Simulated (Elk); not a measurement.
# Which kernel shows the exciton? All-electron spectra of NaF (Villiaumite)

Wanted: ε₂ and ε(0) of NaF (Villiaumite) at five levels, with cost.

Program: Elk 11.2.3 (patched build). Level of theory: PBE with a scissors shift, linear response and BSE, all-electron APW+lo. Results are calculated unless marked as measured.

The database entry behind the starting cell differs from later determinations by our own check (0.1 to 0.3 % short, probably kX units), so it need not match the best structure at ambient conditions.

**1. Starting point**

It takes space group Fm-3m (No. 225, cubic). Conventional cell: a = 4.620 Å, b = 4.620 Å, c = 4.620 Å, α = 90.00°, β = 90.00°, γ = 90.00°. Nearest to Na lie 6 F at 2.31 Å. F has 6 Na at 2.31 Å nearest. Farther neighbours and most contacts between anions are not listed.

The cell and positions come from the Crystallography Open Database and are kept as given unless a step says otherwise.

**2. Ground state**

The input, elk.in:

```
tasks
  0

xctype
  20

rgkmax
  8.5

gmaxvr
  18.0

lmaxapw
  10

lmaxo
  8

nxlo
  2

lorbcnd
  .true.

autolinengy
  .true.

tshift
  .false.

ngridk
  8 8 8

swidth
  0.0005

maxscl
  80

sppath
  './'

avec
  -0.0000000000 4.3652673479 4.3652673479
  4.3652673479 0.0000000000 4.3652673479
  4.3652673479 4.3652673479 0.0000000000

atoms
  2
  'Na.in'
  1
  0.0000000000 0.0000000000 0.0000000000
  'F.in'
  1
  0.5000000000 0.5000000000 0.5000000000
```

Run with:

```sh
$ OMP_NUM_THREADS=4 elk > log
```

Numbers of over 12 decimals in the logs are rounded to 6 here.

The program printed:

```text
┌─────────────────────────┐
│ Elk code version 11.2.3 │
└─────────────────────────┘

All units are atomic (Hartree, Bohr, etc.)

┌─────────────────────────────────────────────────┐
│ Ground-state run starting from atomic densities │
└─────────────────────────────────────────────────┘

Lattice vectors :
  -0.000000000       4.365267348       4.365267348
   4.365267348       0.000000000       4.365267348
   4.365267348       4.365267348       0.000000000

Reciprocal lattice vectors :
 -0.7196793239      0.7196793239      0.7196793239
  0.7196793239     -0.7196793239      0.7196793239
  0.7196793239      0.7196793239     -0.7196793239

Unit cell volume      :    166.3652192
Brillouin zone volume :    1.490998026

Muffin-tin inner radius fraction :   0.1000000000E-01

Nuclei treated as point charges

Species : 1 (Na)
 parameters loaded from : Na.in
 name : sodium
 nuclear charge    :   -11.00000000
 electronic charge :    11.00000000
 atomic mass :    41907.78703
 muffin-tin radius :    2.200000000
 number of radial points in muffin-tin :    793
 inner part over the whole radius :   0.9883648912E-02
 number on inner part of muffin-tin    :    551
 approximate nuclear radius :   0.5574345702E-04
 number of mesh points to nuclear radius :    238
 atomic positions (lattice), magnetic fields (Cartesian) :
  1 :   0.00000000  0.00000000  0.00000000    0.00000000  0.00000000  0.00000000

Species : 2 (F)
 parameters loaded from : F.in
 name : fluorine
 nuclear charge    :   -9.000000000
 electronic charge :    9.000000000
 atomic mass :    34631.97045
 muffin-tin radius :    2.000000000
 number of radial points in muffin-tin :    593
 inner part over the whole radius :   0.9949055222E-02
 number on inner part of muffin-tin    :    410
 approximate nuclear radius :   0.5278478738E-04
 number of mesh points to nuclear radius :    175
 atomic positions (lattice), magnetic fields (Cartesian) :
  1 :   0.50000000  0.50000000  0.50000000    0.00000000  0.00000000  0.00000000

Total number of atoms per unit cell :    2
Total muffin-tin volume :    78.11255974
 ratio of muffin-tin to unit cell volume :   0.4695245805

Spin treatment :
 spin-unpolarised

Number of Bravais lattice symmetries :   48
Number of crystal symmetries         :   48
Crystal has inversion symmetry
Real symmetric eigensolver will be used

k-point grid :      8     8     8
k-point offset :    0.000000000       0.000000000       0.000000000
k-point set is reduced with full crystal symmetry group
Total number of k-points :       29

Muffin-tin radius times maximum |G+k| :    8.500000000
 using average radius
Maximum |G+k| for APW functions       :    4.047619048
Maximum (1/2)|G+k|²                   :    8.191609977
Maximum |G| for potential and density :    18.00000000
Constant for pseudocharge density :   10
 order of it for each species :   17  17
[...]
│ Loop number : 1 │
└─────────────────┘

Energies :
 Fermi                       :    -0.249474
 sum of occupied eigenvalues :     -136.19518977450
 electron kinetic            :      264.12165315132
 core electron kinetic       :      187.35856095391
 Coulomb                     :     -501.55231386101
 Coulomb potential           :     -364.37532709522
 nuclear-nuclear             :     -65.397440703648
 electron-nuclear            :     -510.29090055559
 Hartree                     :      74.136027398233
 Madelung                    :     -319.36465031340
 xc potential                :     -35.941515830603
 exchange                    :     -24.389168120213
 correlation                 :    -0.706825
 electron entropic           :    -0.10583493731477E-11
 total energy                :     -262.52665368532

Difference between fixed linearisation and Fermi energies (dlefe) :  -0.2704404151E-01

Density of states at Fermi energy :   0.2000020092E-06
 (states/Hartree/unit cell)

Estimated indirect band gap :   0.2994156018
 from k-point 1 to k-point 1
Estimated direct band gap   :   0.2994156018
 at k-point 1

Charges :
 core                        :    4.000000000
 valence                     :    16.00000000
 interstitial                :   0.7218033910
 muffin-tins (core leakage)
  species : 1 (Na)
   atom 1                    :    10.04168247     ( -0.9715865401E-07)
  species : 2 (F)
   atom 1                    :    9.236514138     ( -0.2954243916E-06)
 total in muffin-tins        :    19.27819661
 total calculated charge     :    19.99994660
 total charge                :    20.00000000
 error                       :   0.5340407096E-04

[... loops left out ...]

┌──────────────────┐
│ Loop number : 15 │
└──────────────────┘

Energies :
 Fermi                       :    -0.74072768532608E-01
 sum of occupied eigenvalues :     -133.91225338603
 electron kinetic            :      262.46948220761
 core electron kinetic       :      187.29239718259
 Coulomb                     :     -500.05379942950
 Coulomb potential           :     -364.35370293216
 nuclear-nuclear             :     -65.397440703648
 electron-nuclear            :     -507.26523595827
 Hartree                     :      72.608877232418
 Madelung                    :     -317.87694796342
 xc potential                :     -32.028032661487
 exchange                    :     -24.156044502419
 correlation                 :    -0.704754
 electron entropic           :    -0.10345621929602E-11
 total energy                :     -262.44511605789

Difference between fixed linearisation and Fermi energies (dlefe) :  -0.3284471082E-01

Density of states at Fermi energy :   0.2000015095E-06
 (states/Hartree/unit cell)

Estimated indirect band gap :   0.2334059250
 from k-point 1 to k-point 1
Estimated direct band gap   :   0.2334059250
 at k-point 1

Charges :
 core                        :    4.000000000
 valence                     :    16.00000000
 interstitial                :   0.8624992603
 muffin-tins (core leakage)
  species : 1 (Na)
   atom 1                    :    10.09329806     ( -0.9715865446E-07)
  species : 2 (F)
   atom 1                    :    9.044202675     ( -0.2954231428E-06)
 total in muffin-tins        :    19.13750074
 total calculated charge     :    19.99994611
 total charge                :    20.00000000
 error                       :   0.5388560423E-04

┌──────────────────────────────┐
│ Self-consistent loop stopped │
└──────────────────────────────┘

Wrote STATE.OUT
```

The job ended after 9.1 s (4 threads of Arm Neoverse V1, shared host; peak memory 0.12 GiB; 28 s of CPU time).

Gap 6.35 eV, least direct gap 6.35 eV on this mesh.

**3. TB09 potential**

elk.in: that of step 2 with these lines changed.

```diff
@@ -4,3 +4,3 @@
 xctype
-  20
+  100 208 12
 
@@ -18,9 +18,3 @@
 
-nxlo
-  2
-
 lorbcnd
-  .true.
-
-autolinengy
   .true.
@@ -37,3 +31,15 @@
 maxscl
-  80
+  200
+
+mixtype
+  1
+
+epspot
+  1.e-5
+
+epsengy
+  1.0
+
+beta0
+  0.05
```

Run with:

```sh
$ OMP_NUM_THREADS=4 elk > log
```

The program printed:

```text
┌─────────────────────────┐
│ Elk code version 11.2.3 │
└─────────────────────────┘

All units are atomic (Hartree, Bohr, etc.)

┌─────────────────────────────────────────────────┐
│ Ground-state run starting from atomic densities │
└─────────────────────────────────────────────────┘

Lattice vectors :
  -0.000000000       4.365267348       4.365267348
   4.365267348       0.000000000       4.365267348
   4.365267348       4.365267348       0.000000000

Reciprocal lattice vectors :
 -0.7196793239      0.7196793239      0.7196793239
[...]
valence                     :    16.00000000
 interstitial                :   0.6219068972
 muffin-tins (core leakage)
  species : 1 (Na)
   atom 1                    :    10.05367198     ( -0.9715865756E-07)
  species : 2 (F)
   atom 1                    :    9.324421120     ( -0.2954293716E-06)
 total in muffin-tins        :    19.37809310
 total calculated charge     :    19.99993901
 total charge                :    20.00000000
 error                       :   0.6099318688E-04

Tran-Blaha '09 constant c :    1.600907432

┌──────────────────────────────┐
│ Self-consistent loop stopped │
└──────────────────────────────┘

Wrote STATE.OUT
[key lines of the parts left out:]
total energy                :     -236.96767120831
```

Run time: 49 s. Hardware: 4 threads; peak memory 0.12 GiB.

Gap 11.40 eV, least direct gap 11.40 eV on this mesh. The shift taken is 5.048 eV.

**4. Shifted mesh for spectra**

Spectra converge faster on a mesh shifted off the symmetry points, so the states are solved again there.

elk.in: that of step 3 with these lines changed.

```diff
@@ -4,3 +4,3 @@
 xctype
-  100 208 12
+  20
 
@@ -18,3 +18,9 @@
 
+nxlo
+  2
+
 lorbcnd
+  .true.
+
+autolinengy
   .true.
@@ -25,3 +31,3 @@
 ngridk
-  8 8 8
+  4 4 4
 
@@ -31,15 +37,9 @@
 maxscl
-  200
+  80
 
-mixtype
-  1
+vkloff
+  0.05 0.15 0.25
 
-epspot
-  1.e-5
-
-epsengy
-  1.0
-
-beta0
-  0.05
+nempty
+  10
```

Run with:

```sh
$ OMP_NUM_THREADS=4 elk > log
```

The program printed:

```text
┌─────────────────────────┐
│ Elk code version 11.2.3 │
└─────────────────────────┘

All units are atomic (Hartree, Bohr, etc.)

┌─────────────────────────────────────────────────┐
│ Ground-state run starting from atomic densities │
└─────────────────────────────────────────────────┘

Lattice vectors :
  -0.000000000       4.365267348       4.365267348
   4.365267348       0.000000000       4.365267348
   4.365267348       4.365267348       0.000000000

Reciprocal lattice vectors :
 -0.7196793239      0.7196793239      0.7196793239
[...]
Charges :
 core                        :    4.000000000
 valence                     :    16.00000000
 interstitial                :   0.8624461972
 muffin-tins (core leakage)
  species : 1 (Na)
   atom 1                    :    10.09328077     ( -0.9715865756E-07)
  species : 2 (F)
   atom 1                    :    9.044273028     ( -0.2954231122E-06)
 total in muffin-tins        :    19.13755380
 total calculated charge     :    19.99994780
 total charge                :    20.00000000
 error                       :   0.5220473166E-04

┌──────────────────────────────┐
│ Self-consistent loop stopped │
└──────────────────────────────┘

Wrote STATE.OUT
[key lines of the parts left out:]
total energy                :     -262.44510672318
```

The job ended after 17 s (4 threads; peak memory 0.12 GiB).

Gap 6.47 eV, least direct gap 6.47 eV on this mesh.

**5. Independent particles**

The simplest spectrum: a sum over transitions, no local fields.

elk.in: that of step 4 with these lines changed.

```diff
@@ -1,3 +1,4 @@
 tasks
-  0
+  120
+  121
 
@@ -33,8 +34,2 @@
 
-swidth
-  0.0005
-
-maxscl
-  80
-
 vkloff
@@ -44,2 +39,20 @@
   10
+
+swidth
+  0.00551
+
+scissor
+  0.18550
+
+gmaxrf
+  2.5
+
+wplot
+  407 100 0
+  0.0 0.7496
+
+optcomp
+  1 1
+  2 2
+  3 3
```

Run with:

```sh
$ OMP_NUM_THREADS=4 elk > log
```

The program printed:

```text
┌─────────────────────────────────┐
│ Elk code version 11.2.3 started │
└─────────────────────────────────┘

Info(readinput): the functional depends on the density's gradient
 muffin-tin radial points multiplied by    2.00000
 (not where nrmtscf is given)

┌────────────────────┐
│ Current task : 120 │
└────────────────────┘

Info(genpmat): 1 of 64 k-points
Info(genpmat): 4 of 64 k-points
[... further progress lines ...]

Info(writepmat):
 momentum matrix elements written to file PMAT.OUT

┌────────────────────┐
│ Current task : 121 │
└────────────────────┘
Info(dielectric): 1 of 64 k-points
Info(dielectric): 2 of 64 k-points
[... further progress lines ...]

Info(dielectric):
 dielectric tensor written to EPSILON_ij.OUT
 optical conductivity written to SIGMA_ij.OUT
 for components
  i = 1, j = 1
  i = 2, j = 2
  i = 3, j = 3

┌──────────────────┐
│ Elk code stopped │
└──────────────────┘
```

Elapsed: 1.1 s, on 4 threads; peak memory 0.09 GiB.

ε(0) = 1.65, tallest peak 2.24 at 18.84 eV.

**6. RPA with local fields**

Local fields come in through the Hartree kernel.

elk.in: that of step 5 with these lines changed.

```diff
@@ -1,4 +1,3 @@
 tasks
-  120
-  121
+  320
 
@@ -47,3 +46,3 @@
 gmaxrf
-  2.5
+  1.5
 
@@ -57,2 +56,5 @@
   3 3
+
+fxctype
+  1
```

Run with:

```sh
$ OMP_NUM_THREADS=4 elk > log
```

The program printed:

```text
┌─────────────────────────────────┐
│ Elk code version 11.2.3 started │
└─────────────────────────────────┘

Info(readinput): the functional depends on the density's gradient
 muffin-tin radial points multiplied by    2.00000
 (not where nrmtscf is given)

┌────────────────────┐
│ Current task : 320 │
└────────────────────┘
Info(tddftlr): 1 of 64 k-points
Info(tddftlr): 2 of 64 k-points
[... further progress lines ...]

Info(tddftlr):
 Dielectric tensor written to EPSILON_TDDFT_ij.OUT
 Inverse written to EPSINV_TDDFT_ij.OUT
 Macroscopic part written to EPSM_TDDFT_ij.OUT
 for components
  i = 1, j = 1
  i = 2, j = 2
  i = 3, j = 3

 Faraday angle parameters Δδ and Δβ written to FARADAY.OUT
 MOKE Kerr angle written to KERR_TDDFT.OUT
 Magnetic linear dichroism (MLD) spectrum written to MLD.OUT

 Note that the q-vector is zero and therefore the head of the
 tensor is a 3 × 3 matrix and the wings are 3 × ngrf matrices

┌──────────────────┐
│ Elk code stopped │
└──────────────────┘
```

Elapsed: 2.9 s, on 4 threads; peak memory 0.09 GiB; 10 s of CPU time.

ε(0) = 1.61, tallest peak 1.77 at 18.89 eV.

**7. Bootstrap kernel**

The bootstrap kernel is long-ranged and tied to the screening, and can bind an exciton.

elk.in: that of step 6 with these lines changed.

```diff
@@ -58,3 +58,3 @@
 fxctype
-  1
+  210
```

Run with:

```sh
$ OMP_NUM_THREADS=4 elk > log
```

The program printed:

```text
┌─────────────────────────────────┐
│ Elk code version 11.2.3 started │
└─────────────────────────────────┘

Info(readinput): the functional depends on the density's gradient
 muffin-tin radial points multiplied by    2.00000
 (not where nrmtscf is given)

┌────────────────────┐
│ Current task : 320 │
└────────────────────┘
Info(tddftlr): 1 of 64 k-points
Info(tddftlr): 2 of 64 k-points
[... further progress lines ...]
Info(tddftlr): done 10 bootstrap iterations
 head of matrix v⁻¹⸍² f_xc v⁻¹⸍² :   0.4245163616
  multiplied by -4π gives α :   -5.334629932
Info(tddftlr): done 20 bootstrap iterations
 head of matrix v⁻¹⸍² f_xc v⁻¹⸍² :   0.4240191575
  multiplied by -4π gives α :   -5.328381881

Info(tddftlr):
 Dielectric tensor written to EPSILON_TDDFT_ij.OUT
 Inverse written to EPSINV_TDDFT_ij.OUT
 Macroscopic part written to EPSM_TDDFT_ij.OUT
 for components
  i = 1, j = 1
  i = 2, j = 2
  i = 3, j = 3

 Faraday angle parameters Δδ and Δβ written to FARADAY.OUT
 MOKE Kerr angle written to KERR_TDDFT.OUT
 Magnetic linear dichroism (MLD) spectrum written to MLD.OUT

 Note that the q-vector is zero and therefore the head of the
 tensor is a 3 × 3 matrix and the wings are 3 × ngrf matrices

┌──────────────────┐
│ Elk code stopped │
└──────────────────┘
```

Elapsed: 3 s, on 4 threads; peak memory 0.09 GiB; 10 s of CPU time.

ε(0) = 2.06, tallest peak 8.51 at 12.58 eV.

**8. Adiabatic LDA kernel**

A local kernel lacks the 1/q² term that binds excitons in a solid.

elk.in: that of step 7 with these lines changed.

```diff
@@ -58,3 +58,3 @@
 fxctype
-  210
+  3
```

Run with:

```sh
$ OMP_NUM_THREADS=4 elk > log
```

The program printed:

```text
┌─────────────────────────────────┐
│ Elk code version 11.2.3 started │
└─────────────────────────────────┘

Info(readinput): the functional depends on the density's gradient
 muffin-tin radial points multiplied by    2.00000
 (not where nrmtscf is given)

┌────────────────────┐
│ Current task : 320 │
└────────────────────┘
Info(tddftlr): 1 of 64 k-points
Info(tddftlr): 2 of 64 k-points
[... further progress lines ...]

Info(tddftlr):
 Dielectric tensor written to EPSILON_TDDFT_ij.OUT
 Inverse written to EPSINV_TDDFT_ij.OUT
 Macroscopic part written to EPSM_TDDFT_ij.OUT
 for components
  i = 1, j = 1
  i = 2, j = 2
  i = 3, j = 3

 Faraday angle parameters Δδ and Δβ written to FARADAY.OUT
 MOKE Kerr angle written to KERR_TDDFT.OUT
 Magnetic linear dichroism (MLD) spectrum written to MLD.OUT

 Note that the q-vector is zero and therefore the head of the
 tensor is a 3 × 3 matrix and the wings are 3 × ngrf matrices

┌──────────────────┐
│ Elk code stopped │
└──────────────────┘
```

Run time: 3.6 s. Hardware: 4 threads; peak memory 0.09 GiB; 11 s of CPU time.

ε(0) = 1.64, tallest peak 2.08 at 18.84 eV.

**9. Inverse dielectric matrix**

The static inverse dielectric matrix screens the electron-hole attraction in the next steps.

elk.in: that of step 8 with these lines changed.

```diff
@@ -1,3 +1,3 @@
 tasks
-  320
+  180
 
@@ -46,3 +46,3 @@
 gmaxrf
-  1.5
+  2.5
 
@@ -56,5 +56,2 @@
   3 3
-
-fxctype
-  3
```

Run with:

```sh
$ OMP_NUM_THREADS=4 elk > log
```

The program printed:

```text
┌─────────────────────────────────┐
│ Elk code version 11.2.3 started │
└─────────────────────────────────┘

Info(readinput): the functional depends on the density's gradient
 muffin-tin radial points multiplied by    2.00000
 (not where nrmtscf is given)

┌────────────────────┐
│ Current task : 180 │
└────────────────────┘

Info(epsinv): 1 of 8 q-points
Info(epsinv): 2 of 8 q-points
[... further progress lines ...]

Info(writeepsinv):
 inverse RPA dielectric function, ϵ⁻¹(G,G',q,w), written to EPSINV.OUT

┌──────────────────┐
│ Elk code stopped │
└──────────────────┘
```

The job ended after 22 s (4 threads; peak memory 0.09 GiB; 83 s of CPU time).

**10. BSE**

Light makes an electron and a hole together. The Bethe-Salpeter equation adds their screened attraction and their exchange, in a window of bands around the gap.

elk.in: that of step 9 with these lines changed.

```diff
@@ -1,3 +1,5 @@
 tasks
-  180
+  185
+  186
+  187
 
@@ -57,2 +59,8 @@
 
+nvbse
+  3
+
+ncbse
+  3
+
 sppath
```

Run with:

```sh
$ OMP_NUM_THREADS=4 elk > log
```

The program printed:

```text
┌─────────────────────────────────┐
│ Elk code version 11.2.3 started │
└─────────────────────────────────┘

Info(readinput): the functional depends on the density's gradient
 muffin-tin radial points multiplied by    2.00000
 (not where nrmtscf is given)

┌────────────────────┐
│ Current task : 185 │
└────────────────────┘

Info(writehmlbse): setting up BSE Hamiltonian matrix
Info(hmlxbse): 1 of 64 k-points
Info(hmlxbse): 2 of 64 k-points
[... further progress lines ...]

Info(writehmlbse): BSE Hamiltonian matrix written to HMLBSE.OUT

┌────────────────────┐
│ Current task : 186 │
└────────────────────┘
Info(writeevbse): diagonalising the BSE Hamiltonian matrix

Info(writeevbse):
 BSE eigenvectors and eigenvalues written to EVBSE.OUT
 BSE eigenvalues written to EIGVAL_BSE.OUT

┌────────────────────┐
│ Current task : 187 │
└────────────────────┘

Info(dielectric_bse):
 dielectric tensor written to EPSILON_BSE_ij.OUT
 for components
  i = 1, j = 1
  i = 2, j = 2
  i = 3, j = 3

┌──────────────────┐
│ Elk code stopped │
└──────────────────┘
```

Run time: 23 s. Hardware: 4 threads; peak memory 0.11 GiB; 97 s of CPU time.

ε(0) = 1.57, tallest peak 5.4 at 9.17 eV; lowest state 9.138 eV.

The ε₂, BSE has structure finer than the step of the table below, so its rows give means over 1 eV, whole bins alone (the curve runs from 0 to 20.3 eV). Peaks (eV: height): 9.2: 5.4, 10.5: 2.32, 13.9: 1.68.

Broadening 0.15 eV; scissors 5.05 eV from TB09; shifted mesh; transition window only; mean of xx, yy and zz. Limits: finite bands, cutoff and mesh; coarse k mesh; exciton not shown settled in the k mesh. The ε₂, BSE by photon energy; means over each step:

photon energy (eV), ε₂, BSE and a bar:
```
        1       0.00 
        2       0.00 
        3       0.00 
        4       0.01 
        5       0.01 
        6       0.02 
        7       0.04 #
        8       0.13 ##
        9       2.11 ##############################
       10       0.82 ############
       11       0.74 ##########
       12       0.33 #####
       13       0.98 ##############
       14       1.30 ###################
       15       1.12 ################
       16       0.87 ############
       17       0.56 ########
       18       0.61 #########
       19       0.70 ##########
```

[end of part 1 of 2]

[Paths, hosts, dates, memory and timing lines, banners, echoed tables and standing remarks are left out of the program output.]

[Logs are printed without paths, hosts, clocks, repeated set-up lines and the standing remarks that a program may print on its own settings, such as how far it seeks lower states.]

[Runs of the session that timed out or met a known fault of the program may be left out.]

[Hosts, paths, dates, database ids (printed as entryN), source tags and the programs' standing remarks are cut or masked in the printed files.]
